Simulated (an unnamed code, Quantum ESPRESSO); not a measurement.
**Cd (P6_3/mmc): electron–phonon coupling with Quantum ESPRESSO**

Aim: mode couplings and λ of Cd (P6_3/mmc) by double-delta sums in Quantum ESPRESSO. The first relaxation steps of the session are not shown, so no cell shown is the starting entry, unless a step says so.

Program: the unnamed code and Quantum ESPRESSO 7.5. Level of theory: DFT PBE, scalar-relativistic, plane waves, PAW, in the first sound run; inputs show where later runs differ. Results are calculated unless marked as measured.

This is a report of a sequence of runs, with most program output left out.

### 1. The cell after earlier relaxation steps

It takes space group P6_3/mmc (No. 194, hexagonal). Conventional cell: a = 2.998 Å, b = 2.998 Å, c = 5.935 Å, α = 90.00°, β = 90.00°, γ = 120.00°. Cd has 6 Cd at 3.00 Å nearest.

### 2. Relaxing tightly for phonons

Residual forces and stress shift phonon frequencies, so the cell is relaxed again, with tight thresholds and the mesh and smearing of this input. Earlier relaxation steps are not shown.

input.yaml reads:

```yaml
crystal:
  lattice:
    - [2.9981989083, 0.0, 0.0]
    - [-1.4990994542, 2.5965164202, 0.0]
    - [0.0, 0.0, 5.9348911013]
  atoms:
    - { symbol: Cd, position: [0.3333333333, 0.6666666667, 0.25] }
    - { symbol: Cd, position: [0.6666666667, 0.3333333333, 0.75] }
kpoints:
  mp_grid: { grid: [12, 12, 6] }
hamiltonian:
  xc: pbe
scf:
  occupations: { method: methfessel_paxton, width: 0.2 }
output:
  forces: true
  stress: true
  eigenvalues: true
relax:
  adjacent_minimum: "off"
  f_tol: 0.001
  max_steps: 60
  cell: { stress_tol: 0.01 }
```

On the command line:

```bash
dft run input.yaml --threads 4 --pin off --max-ram 8192MiB --backend cpu --events-out ev --progress --plain --runs-dir out
```

Run time: 3.2 s. Hardware: 4 threads of Arm Neoverse V1, shared host; peak memory 0.38 GiB; 11 s of CPU time.

Little changed from the start: no atom moved by 0.005 Å and no cell edge by 0.1 %.

Numbers from this step:

| Item | Value |
| --- | --- |
| pressure | -0.001112 GPa |
| volume per atom | 23.09 Å³ |
| metallic on mesh | yes |
| gap on the k-mesh | 0 eV |

The largest force is now zero by symmetry and the largest stress component 0.0066 GPa.

### 3. Second program, ground state

ph.x needs a tightly converged ground state on the same k mesh; the cell is that of the step before.

This step: DFT PBE, scalar-relativistic, plane waves, GBRV ultrasoft pseudopotentials (Quantum ESPRESSO 7.5).

pw.in reads:

```
&control
   calculation = 'scf'
   prefix = 'x'
   outdir = './tmp'
   pseudo_dir = './pseudo'
   tprnfor = .true.
   tstress = .true.
/
&system
   ibrav = 4
   celldm(1) = 5.66560155
   celldm(3) = 1.97885566
   nat = 2
   ntyp = 1
   ecutwfc = 45.0
   ecutrho = 360.0
   occupations = 'smearing'
   smearing = 'fd'
   degauss = 0.00734986
   nbnd = 22
/
&electrons
   conv_thr = 1.0d-11
   mixing_beta = 0.5
/
ATOMIC_SPECIES
 Cd    112.4140  Cd.upf
ATOMIC_POSITIONS crystal
 Cd     0.333333333   0.666666667   0.250000000
 Cd     0.666666667   0.333333333   0.750000000
K_POINTS automatic
 12 12 5 0 0 0
```

On the command line:

```bash
OMP_NUM_THREADS=1 mpirun -n 4 pw.x -nk 4 -in pw.in > pw.x.log
```

Numbers from this step:

* pressure: 0.1503 GPa

With these potentials, mesh and smearing the cell is at 0.15 GPa.

### 4. Second program, linear response: Fermi–Dirac smearing of 0.1 eV

ph.x gives each mode's frequency and linewidth; λ of a mode follows from Gaussian double-delta sums over the k mesh, here at four widths.

ph.in reads:

```
phonons and couplings
&inputph
   prefix = 'x'
   outdir = './tmp'
   tr2_ph = 1.0d-15
   fildyn = 'x.dyn'
   fildvscf = 'dvscf'
   ldisp = .true.
   nq1 = 3
   nq2 = 3
   nq3 = 1
   electron_phonon = 'simple'
   el_ph_ngauss = 0
   el_ph_sigma = 0.00734986
   el_ph_nsigma = 4
   alpha_mix(1) = 0.5
   amass(1) = 112.414
/
```

On the command line:

```bash
OMP_NUM_THREADS=1 mpirun -n 4 ph.x -nk 4 -in ph.in > ph.x.log
```

This step gave:

| Quantity | Value |
| --- | --- |
| highest frequency, solved or plainly interpolated | 127.3 cm⁻¹ |
| omega log against width | 13.18, 6.764, 5.717, 5.474 meV, at widths 0.1 to 0.4 eV |

As ph.x prints them, no sum rule imposed; at the zone centre the sum is no linewidth. Double-delta sums:

```csv
q1,q2,q3,star,mode,omega (meV),"lambda_q, sigma 0.1 eV","lambda_q, sigma 0.2 eV","lambda_q, sigma 0.3 eV","lambda_q, sigma 0.4 eV",half width at sigma 0.2 (meV)
0,0,0,1,1,0.3219,0,0,0,0,0
0,0,0,1,2,0.3219,0,0,0,0,0
0,0,0,1,3,0.4443,0,0,0,0,0
0,0,0,1,4,3.741,0.1021,0.1209,0.1147,0.1005,9.51e-4
0,0,0,1,5,3.741,0.1021,0.1209,0.1147,0.1005,9.51e-4
0,0,0,1,6,9.453,0.0049,0.0018,0.0023,0.0223,8.27e-5
0,0.3333,0,6,1,1.818,0,0,0,0,4.14e-5
0,0.3333,0,6,2,6.467,0,0.0024,0.0669,0.1702,4.14e-5
0,0.3333,0,6,3,7.631,0,0,7.00e-4,0.0024,0
0,0.3333,0,6,4,7.829,0,0,8.00e-4,0.003,0
0,0.3333,0,6,5,15.35,0,0.0032,0.015,0.0247,4.14e-4
0,0.3333,0,6,6,15.79,0,0.0041,0.0196,0.0318,5.79e-4
0.3333,0.3333,0,2,1,2.838,0.1149,0.6448,0.5514,0.5163,0.002895
0.3333,0.3333,0,2,2,2.838,0.1149,0.6448,0.5514,0.5163,0.002895
0.3333,0.3333,0,2,3,14.08,0,1.00e-4,0.0013,0.0045,0
0.3333,0.3333,0,2,4,14.71,1.006,0.4538,0.2181,0.1338,0.05488
0.3333,0.3333,0,2,5,14.71,1.006,0.4538,0.2181,0.1338,0.05488
0.3333,0.3333,0,2,6,14.97,1.04,0.4999,0.2377,0.1407,0.06257
```

Mean over the q mesh without its centre; few wavevectors enter, so none of the widths can be taken as converged. Table of coupling constant λ, lambda by Gaussian width:

```
Gaussian width (eV)  coupling constant λ, lambda
              0.100                        0.820
              0.200                        0.682
              0.300                        0.522
              0.400                        0.535
```

λ runs from 0.820 at 0.1 eV to 0.535 at 0.4 eV.

### 5. Deformation potentials: PseudoDojo files, cutoff 1387.78 eV, Fermi–Dirac smearing of 0.1 eV

The exported deformation potentials allow the same Gaussian double-delta sums that other programs print.

This step: DFT PBE, scalar-relativistic, plane waves, PseudoDojo norm-conserving pseudopotentials (unnamed code).

input.yaml reads:

```yaml
crystal:
  lattice:
    - [2.9981072252, 0.0, 0.0]
    - [-1.4990536126, 2.5964370203, 0.0]
    - [0.0, 0.0, 5.9328214572]
  atoms:
    - { symbol: Cd, position: [0.3333333333, 0.6666666667, 0.25] }
    - { symbol: Cd, position: [0.6666666667, 0.3333333333, 0.75] }
kpoints:
  mp_grid: { grid: [8, 8, 4] }
hamiltonian:
  xc: pbe
  pseudopotentials: { kind: nc, accuracy: standard }
scf:
  occupations: { method: fermi_dirac, width: 0.1 }
  n_extra_bands: 14
output:
  eigenvalues: true
basis:
  ecutwfc: 1387.781
phonons:
  method: dfpt
  qmesh: [2, 2, 1]
  temperatures: { t_max: 1000, t_step: 50 }
  qpath:
    path:
      - [[0.0, 0.0, 0.0], [0.5, 0.0, 0.0], [0.33333333, 0.33333333, 0.0], [0.0, 0.0, 0.0], [0.0, 0.0, 0.5], [0.5, 0.0, 0.5], [0.33333333, 0.33333333, 0.5], [0.0, 0.0, 0.5]]
      - [[0.5, 0.0, 0.5], [0.5, 0.0, 0.0]]
      - [[0.33333333, 0.33333333, 0.5], [0.33333333, 0.33333333, 0.0]]
    npoints: 10
  electron_phonon_deformation_potentials: { window_half_width: 2.5 }
```

On the command line:

```bash
dft run input.yaml --threads 4 --pin off --max-ram 8192MiB --backend cpu --events-out ev --progress --plain --runs-dir out
```

Wall time 70 s (4 threads); peak memory 3.3 GiB; 4.4 min of CPU time.

This step gave:

* share of imaginary modes in the plain interpolation between solved wavevectors: 0.0219
* highest frequency, solved or plainly interpolated: 147.9 cm⁻¹

Allen's double-delta sum on the run's k mesh, delta = exp(-(x/sigma)^2)/(sigma sqrt(pi)); at the zone centre the sum is no linewidth. Double-delta sums:

```
q1    q2  q3  star  mode  omega (meV)  lambda_q, sigma 0.05 eV  lambda_q, sigma 0.1 eV  lambda_q, sigma 0.2 eV  lambda_q, sigma 0.3 eV  lambda_q, sigma 0.4 eV  half width at sigma 0.2 (meV)  <D²> at sigma 0.2 ((eV/Å)²)  nesting at sigma 0.2 (1/eV²)
 0     0   0     1     1     -9.42e-8                        -                       -                       -                       -                       -                        5.64e-6                      1.11e-4                        0.8702
 0     0   0     1     2     -9.08e-9                        -                       -                       -                       -                       -                        5.64e-6                      1.11e-4                        0.8702
 0     0   0     1     3      9.48e-8                        -                       -                       -                       -                       -                        5.64e-6                      1.11e-4                        0.8702
 0     0   0     1     4        3.402                   0.1445                  0.7162                  0.4614                  0.2828                  0.1871                       0.005776                       0.1136                        0.8702
 0     0   0     1     5        3.402                   0.1445                  0.7162                  0.4614                  0.2828                  0.1871                       0.005776                       0.1136                        0.8702
 0     0   0     1     6        10.07                 0.001011                0.004419                0.003112                0.006793                 0.01227                        3.41e-4                     0.006714                        0.8702
 0  -0.5   0     3     1        1.695                 2.24e-20                5.67e-16                0.001183                  0.2041                   1.166                        3.67e-6                      2.81e-4                        0.2235
 0  -0.5   0     3     2        2.942                   0.2845                   1.331                  0.7736                   0.451                  0.3865                       0.007245                        0.555                        0.2235
 0  -0.5   0     3     3        8.706                 1.43e-21                1.32e-19                 1.62e-7                 6.63e-5                 6.62e-4                        1.33e-8                      1.02e-6                        0.2235
 0  -0.5   0     3     4        8.756                  5.74e-4                 0.07912                  0.1053                 0.07113                  0.0469                       0.008734                        0.669                        0.2235
 0  -0.5   0     3     5        17.53                   0.0134                 0.06265                 0.03643                 0.02134                 0.01775                        0.01211                       0.9274                        0.2235
 0  -0.5   0     3     6        18.34                 0.003636                 0.02717                 0.02371                 0.01661                 0.01594                       0.008626                       0.6608                        0.2235
```

Mean over the q mesh without its centre; few wavevectors enter, so none of the widths can be taken as converged. Coupling constant λ, lambda against Gaussian width:

```
Gaussian width (eV)  coupling constant λ, lambda
              0.050                        0.302
              0.100                         1.50
              0.200                        0.940
              0.300                        0.764
              0.400                         1.63
```

Among the solved wavevectors the lowest mode, translations apart, is 13.7 cm⁻¹, so these are real on this k mesh.

### 6. Second program, ground state

This step: DFT PBE, scalar-relativistic, plane waves, PseudoDojo norm-conserving pseudopotentials (Quantum ESPRESSO 7.5).

pw.in: that of step 3 with these lines changed.

```diff
@@ -14,4 +14,4 @@
    ntyp = 1
-   ecutwfc = 45.0
-   ecutrho = 360.0
+   ecutwfc = 102.0
+   ecutrho = 408.0
    occupations = 'smearing'
@@ -19,3 +19,3 @@
    degauss = 0.00734986
-   nbnd = 22
+   nbnd = 31
 /
@@ -31,2 +31,2 @@
 K_POINTS automatic
- 12 12 5 0 0 0
+ 8 8 4 0 0 0
```

On the command line:

```bash
OMP_NUM_THREADS=1 mpirun -n 4 pw.x -nk 4 -in pw.in > pw.x.log
```

Numbers from this step:

```yaml
pressure: 0.7013 GPa
```

With these potentials, mesh and smearing the cell is at 0.70 GPa.

### 7. Second program, linear response: Fermi–Dirac smearing of 0.1 eV (run 2)

ph.in: that of step 4 with these lines changed.

```diff
@@ -8,4 +8,4 @@
    ldisp = .true.
-   nq1 = 3
-   nq2 = 3
+   nq1 = 2
+   nq2 = 2
    nq3 = 1
```

On the command line:

```bash
OMP_NUM_THREADS=1 mpirun -n 4 ph.x -nk 4 -in ph.in > ph.x.log
```

This step gave:

```yaml
highest_frequency_solved_or_plainly_interpolated: 148.0 cm⁻¹
omega_log_against_width: 3.49, 3.752, 3.841, 3.765 meV, at widths 0.1 to 0.4 eV
```

As ph.x prints them, no sum rule imposed; at the zone centre the sum is no linewidth. Double-delta sums:

```csv
q1,q2,q3,star,mode,omega (meV),"lambda_q, sigma 0.1 eV","lambda_q, sigma 0.2 eV","lambda_q, sigma 0.3 eV","lambda_q, sigma 0.4 eV",half width at sigma 0.2 (meV)
0,0,0,1,1,0.6678,0,0,0,0,0
0,0,0,1,2,0.9044,0,0,0,0,0
0,0,0,1,3,0.9044,0,0,0,0,0
0,0,0,1,4,3.547,0.6588,0.4244,0.2601,0.1721,0.00579
0,0,0,1,5,3.547,0.6588,0.4244,0.2601,0.1721,0.00579
0,0,0,1,6,10.02,0.0045,0.0031,0.0069,0.0124,3.31e-4
0,0.5,0,3,1,1.738,0,0,0,0,0
0,0.5,0,3,2,2.957,1.317,0.7658,0.4465,0.3826,0.007237
0,0.5,0,3,3,8.77,0,0,1.00e-4,7.00e-4,0
0,0.5,0,3,4,8.818,0.0779,0.1038,0.0701,0.0462,0.008726
0,0.5,0,3,5,17.55,0.0625,0.0363,0.0213,0.0177,0.01212
0,0.5,0,3,6,18.35,0.0271,0.0237,0.0166,0.0159,0.008644
```

Mean over the q mesh without its centre; few wavevectors enter, so none of the widths can be taken as converged. Coupling constant λ, lambda against Gaussian width:

```csv
Gaussian width (eV),"coupling constant λ, lambda"
0.100,1.49
0.200,0.930
0.300,0.555
0.400,0.463
```

λ runs from 1.49 at 0.1 eV to 0.463 at 0.4 eV.

### 8. Results

```
phonon run of the rows without a label of their own                                                   : PBE, q 2×2×1, k 8×8×4
coupling λ by Gaussian sums at 0.2 eV, Quantum ESPRESSO, GBRV, cutoff 612 eV, q 3×3×1, k 12×12×5      : 0.682
coupling λ by Gaussian sums at 0.2 eV, the unnamed code, PseudoDojo, cutoff 1388 eV, q 2×2×1, k 8×8×4           : 0.940
coupling λ by Gaussian sums at 0.2 eV, Quantum ESPRESSO, PseudoDojo, cutoff 1388 eV, q 2×2×1, k 8×8×4 : 0.930
```

ph.x sets λ to zero for modes under 20 cm⁻¹, so its total leaves out the softest modes of this crystal and is too low. Under gradient-corrected functionals ph.x can misplace modes where the density is low; no frozen-phonon run checks these frequencies. With the same potentials, cutoff and meshes the two programs' mean λ differ by at most 253 % over the four widths. In the last run that gave them, λ from the Gaussian sums still varies by a factor of 3.2 between widths of 0.1 and 0.4 eV; these sums hold few wavevectors and leave out the zone centre.

[Logs are printed without paths, hosts, clocks, repeated set-up lines and the standing remarks that a program may print on its own settings, such as how far it seeks lower states.]

[Hosts, paths, dates, database ids (printed as entryN), source tags and the programs' standing remarks are cut or masked in the printed files.]
